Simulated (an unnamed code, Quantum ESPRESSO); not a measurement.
# Sn (I4_1/amd): electron–phonon coupling with Quantum ESPRESSO, part 2 of 3

Each step names its level of theory.

So far. Step 2 (Tight relaxation): The largest force is now zero by symmetry and the largest stress component 0.0016 GPa. Step 3 (Ground state with pw.x): With these potentials, mesh and smearing the cell is at -1.7 GPa, so it is not at its own rest, or the cutoff leaves a Pulay stress. The relaxed cell has a = 5.972, c = 3.188 Å (conventional setting).

### Step 5. Matrix elements on the k mesh: PseudoDojo files, cutoff 979.61 eV, Fermi–Dirac smearing of 0.1 eV

The exported deformation potentials allow the same Gaussian double-delta sums that other programs print.

This step: DFT PBE, scalar-relativistic, plane waves, PseudoDojo norm-conserving pseudopotentials (unnamed code).

Input file input.yaml:

```yaml
crystal:
  lattice:
    - [-2.9857666798, 2.9857666798, 1.5941619252]
    - [2.9857666798, -2.9857666798, 1.5941619252]
    - [2.9857666798, 2.9857666798, -1.5941619252]
  atoms:
    - { symbol: Sn, position: [0.75, 0.25, 0.5] }
    - { symbol: Sn, position: [0.0, 0.0, 0.0] }
kpoints:
  mp_grid: { grid: [8, 8, 8] }
hamiltonian:
  xc: pbe
  pseudopotentials: { kind: nc, accuracy: standard }
scf:
  occupations: { method: fermi_dirac, width: 0.1 }
  n_extra_bands: 14
output:
  eigenvalues: true
basis:
  ecutwfc: 979.61
phonons:
  method: dfpt
  qmesh: [2, 2, 2]
  temperatures: { t_max: 1000, t_step: 50 }
  qpath:
    path:
      - [[0.0, 0.0, 0.0], [0.0, 0.0, 0.5], [-0.5, 0.5, 0.5], [0.0, 0.0, 0.0], [0.32126776, 0.32126776, -0.32126776]]
      - [[-0.32126776, 0.67873224, 0.32126776], [-0.5, 0.5, 0.5]]
      - [[0.0, 0.0, 0.5], [0.25, 0.25, 0.25], [0.0, 0.5, 0.0], [0.0, 0.0, 0.0]]
    npoints: 10
  electron_phonon_deformation_potentials: { window_half_width: 2.5 }
```

On the command line:

```bash
$ dft run input.yaml --threads 4 --pin off --max-ram 8192MiB --backend cpu --events-out ev --progress --plain --runs-dir out
```

Numbers of over 12 decimals in the logs are rounded to 6 here.

Output:

```text
[...]
Crystal: 2 atoms, lattice volume = 56.847 Å³
Basis set: ecut = 979.61 eV, 3933 PW (Γ), exchange–correlation on 96×96×96 points (8 copies of the dense FFT grid, shifted against one another)
Bands: 28, of which v1, the nominal top of the filled ones, is band 14 counted from 1 (13 counted from 0)
Symmetry: 16 space group operations
k-points: 59 of 512
[...]
SCF iter   1: F=—  HF=-4290.472660 eV  |F-HF|=—  |Δ(HF+E_count)|=         —  Δρ=1.32e-2  dr2=1.01e-1  ethr=3.10e-3  ⟨swp⟩=4.7  Hψ=7081  notcnv=0  defer=156
[...]
SCF iter   9: F=-4290.458020 eV  HF=-4290.458020 eV  |F-HF|=0.00e0  |Δ(HF+E_count)|=  2.18e-11  Δρ=6.11e-8  dr2=1.68e-12  ethr=1.00e-12  ⟨swp⟩=12.3  Hψ=9164  notcnv=0
SCF 1 converged in 9 iterations: F = -4290.458020 eV  dr2 = 1.68e-12
NSCF: frozen V_eff on 59 k-points
WARN: eigensolver did not converge in 3 slots of this pass, the one above among them; of largest residual over every band (k=5): 1 band(s) unlocked (lowest unlocked band 27, counted from 0; max residual 4.77e-4 eV among the unlocked bands, 4.77e-4 eV over every band); of lowest unlocked band (k=5): band 27
[...]
DFPT response loops at q = (0, 0, 0) (fractional): preconditioner auto → Kerker (q_TF=auto, 2.425 Å⁻¹) (partly filled bands, converged f_vac=0.000); β = 1.00, the filter's whole step (`scf.mixing.beta` (0.50) is not read by the response loops under this deck's `scf.mixing.preconditioner`; to damp them name `kerker` or `kerker_dos`, under which they read `scf.mixing.beta`, and type it under 1.00, their step now; both keys bind the ground state too); Anderson in place of MSR1; while a model of the screening serves, it and β = 1 on shorter waves in the place of filter and β
[...]
SCF converged after 9 iterations
Free energy (F): -4290.458020 eV
[...]
Internal energy: -4290.416143 eV  (E = F + TS)
E sigma→0 (E₀):  -4290.437082 eV
Entropy (-TS):   -0.041877 eV (-20.938 meV/atom)
Fermi energy:    10.309189 eV
[...]
--- Band table (eV; the first three rows and the last of 59) ---
  k-point 0: bands = [... 10 lower, -0.4481, 6.3883, 8.4237, 8.4237, 13.3286, 16.1782, 16.1782, 17.1762, ... 10 higher]
  k-point 1: bands = [... 10 lower, -0.3152, 5.5489, 8.5816, 9.0289, 13.9352, 15.1714, 15.4671, 17.1254, ... 10 higher]
  k-point 2: bands = [... 10 lower, 0.0832, 4.1544, 9.0505, 9.8822, 13.6188, 14.1410, 15.5902, 16.8054, ... 10 higher]
  k-point 58: bands = [... 10 lower, 2.8336, 2.8336, 5.7879, 5.7879, 15.5934, 15.5934, 19.0266, 19.0266, ... 10 higher]
--- Phonons (Γ-DFPT): 2 representative perturbations + reference (Σ response iterations 10) ---
  ASR residual: 1.089e-5 → 0.000e0 eV/Å²; symmetrization residual: 9.948e-14 eV/Å²
  ASR residual per site (eV/Å²): 1.09e-5 1.09e-5
  Γ frequencies (cm⁻¹): 0.00 0.00 0.00 35.54 115.39 115.39
--- Phonons (arbitrary-q DFPT): 4 irreducible q on the 2×2×2 mesh ---
  q = [0.0000, 0.0000, 0.0000] (star 1, of the zone-centre solve; hermiticity 3.91e-14, symmetrization 3.47e-14): -0.00 -0.00 0.00 35.54 115.39 115.39
  q = [0.0000, 0.0000, -0.5000] (star 2, 2 solved perturbations in 245 linear systems a pass and spin channel, the states on 95 of 512 k-point pairs; hermiticity 8.25e-10, symmetrization 1.45e-12): 23.70 23.70 93.16 93.16 97.13 97.13
[...]
sum rule: each row above includes the acoustic sum rule's correction from the zone centre's row sums; it moved no ω² by more than (0.16 cm⁻¹)²
  mesh force constants: q→R imaginary residual 1.35e-17; ASR residual 1.089e-5 → 0.000e0 eV/Å²; symmetrization residual 2.665e-15 eV/Å²
  interpolated dispersion: 83 rows × 6 modes
  density of states and harmonic sums: on the 22×22×16 q-mesh, interpolated from the force constants of a 2×2×2 supercell (no non-analytic term)
  largest difference from the sums on the solved wave vectors: F 6.10e-2 eV, S 8.55e-5 and C_V 2.45e-5 eV/K
  zero-point energy: 0.027161 eV/cell   skipped modes (ω ≤ 0): 194, of them read as no rigid motion or as one in doubt: 191 (9.039e-2 modes/cell left out, lowest -24.47 cm⁻¹)   left out of the sums: 1.51e-2 of the cell's modes: C_V's classical limit lies that fraction below 3 k_B per atom; for a crystal, a wire or a layer, F and S can be off by more, and a phonons.interpolated_qmesh denser along its periods is the remedy for the sampling
Electron–phonon deformation potentials of 4 wavevectors written to <dir>
```

The job ended after 2.6 min (4 threads of Intel Xeon at 2.70GHz, shared host; peak memory 3.5 GiB; 9.1 min of CPU time).

Reading the cycles: dr2 is the Hartree energy of the density residual (eV), the measure of convergence; HF is the Harris–Foulkes estimate of the energy, which meets the free energy F at convergence.

Numbers from this step:

```
share of imaginary modes in the plain interpolation between solved wavevectors : 0.0149
highest frequency, solved or plainly interpolated                              : 121.5 cm⁻¹
```

Allen's double-delta sum on the run's k mesh, delta = exp(-(x/sigma)^2)/(sigma sqrt(pi)); at the zone centre the sum is no linewidth. Double-delta sums:

```
  q1    q2    q3  star  mode  omega (meV)  lambda_q, sigma 0.05 eV  lambda_q, sigma 0.1 eV  lambda_q, sigma 0.2 eV  lambda_q, sigma 0.3 eV  lambda_q, sigma 0.4 eV  half width at sigma 0.2 (meV)  <D²> at sigma 0.2 ((eV/Å)²)  nesting at sigma 0.2 (1/eV²)
   0     0     0     1     1     -1.62e-7                        -                       -                       -                       -                       -                        5.43e-7                      7.02e-6                         1.398
   0     0     0     1     2     -6.69e-8                        -                       -                       -                       -                       -                        5.43e-7                      7.02e-6                         1.398
   0     0     0     1     3      1.38e-7                        -                       -                       -                       -                       -                        5.43e-7                      7.02e-6                         1.398
   0     0     0     1     4        4.407                    13.36                    3.66                   1.715                   1.216                  0.9738                        0.07104                       0.9189                         1.398
   0     0     0     1     5        14.31                     1.27                  0.3251                   0.212                  0.1689                  0.1409                        0.09254                        1.197                         1.398
   0     0     0     1     6        14.31                     1.27                  0.3251                   0.212                  0.1689                  0.1409                        0.09254                        1.197                         1.398
   0     0  -0.5     2     1        2.938                  1.36e-5                  0.1049                   0.355                    0.32                  0.2614                       0.006537                       0.3055                        0.3869
   0     0  -0.5     2     2        2.938                  1.36e-5                  0.1049                   0.355                    0.32                  0.2614                       0.006537                       0.3055                        0.3869
   0     0  -0.5     2     3        11.55                  0.02143                  0.0725                 0.09621                 0.09875                   0.107                        0.02737                        1.279                        0.3869
   0     0  -0.5     2     4        11.55                  0.02143                  0.0725                 0.09621                 0.09875                   0.107                        0.02737                        1.279                        0.3869
   0     0  -0.5     2     5        12.04                  7.62e-7                0.007364                 0.02497                 0.02783                 0.03043                       0.007723                       0.3609                        0.3869
   0     0  -0.5     2     6        12.04                  7.62e-7                0.007364                 0.02497                 0.02783                 0.03043                       0.007723                       0.3609                        0.3869
   0  -0.5     0     4     1        3.771                  0.04998                  0.1134                  0.1306                  0.1664                  0.2284                       0.003961                       0.1927                        0.3718
   0  -0.5     0     4     2        7.779                    6.081                   1.312                  0.5219                  0.3852                  0.3361                        0.06736                        3.276                        0.3718
   0  -0.5     0     4     3        7.931                    3.166                  0.6961                   0.253                  0.2116                  0.2205                        0.03394                         1.65                        0.3718
   0  -0.5     0     4     4        12.61                   0.2408                  0.1245                   0.126                  0.1306                  0.1482                        0.04273                        2.078                        0.3718
   0  -0.5     0     4     5        13.22                   0.3945                  0.1074                  0.1071                  0.1071                  0.1101                         0.0399                        1.941                        0.3718
   0  -0.5     0     4     6        14.51                 0.002236                0.004737                 0.02885                 0.05024                 0.07015                        0.01296                       0.6302                        0.3718
-0.5  -0.5  -0.5     1     1        2.508                 1.40e-12                 1.50e-4                 0.04767                  0.1338                  0.2041                        6.40e-4                      0.01497                        0.7724
-0.5  -0.5  -0.5     1     2        2.508                 1.40e-12                 1.50e-4                 0.04767                  0.1338                  0.2041                        6.40e-4                      0.01497                        0.7724
-0.5  -0.5  -0.5     1     3        4.676                  0.01225                  0.1252                 0.08793                  0.1772                  0.2453                       0.004101                      0.09598                        0.7724
-0.5  -0.5  -0.5     1     4        4.676                  0.01225                  0.1252                 0.08793                  0.1772                  0.2453                       0.004101                      0.09598                        0.7724
-0.5  -0.5  -0.5     1     5        14.24                     1.35                  0.5014                  0.4432                  0.3865                  0.3183                         0.1917                        4.488                        0.7724
-0.5  -0.5  -0.5     1     6        14.24                     1.35                  0.5014                  0.4432                  0.3865                  0.3183                         0.1917                        4.488                        0.7724
```

Mean over the q mesh without its centre; few wavevectors enter, so none of the widths can be taken as converged. Table of coupling constant λ, lambda by Gaussian width:

```
Gaussian width (eV)  coupling constant λ, lambda
              0.050                         6.08
              0.100                         1.63
              0.200                         1.10
              0.300                         1.05
              0.400                         1.08
```

Among the solved wavevectors the lowest mode, translations apart, is 20.2 cm⁻¹, so these are real on this k mesh.

[end of part 2 of 3]

[Logs are printed without paths, hosts, clocks, repeated set-up lines and the standing remarks that a program may print on its own settings, such as how far it seeks lower states.]

[Hosts, paths, dates, database ids (printed as entryN), source tags and the programs' standing remarks are cut or masked in the printed files.]

[This study's Quantum ESPRESSO runs used version 7.5.]
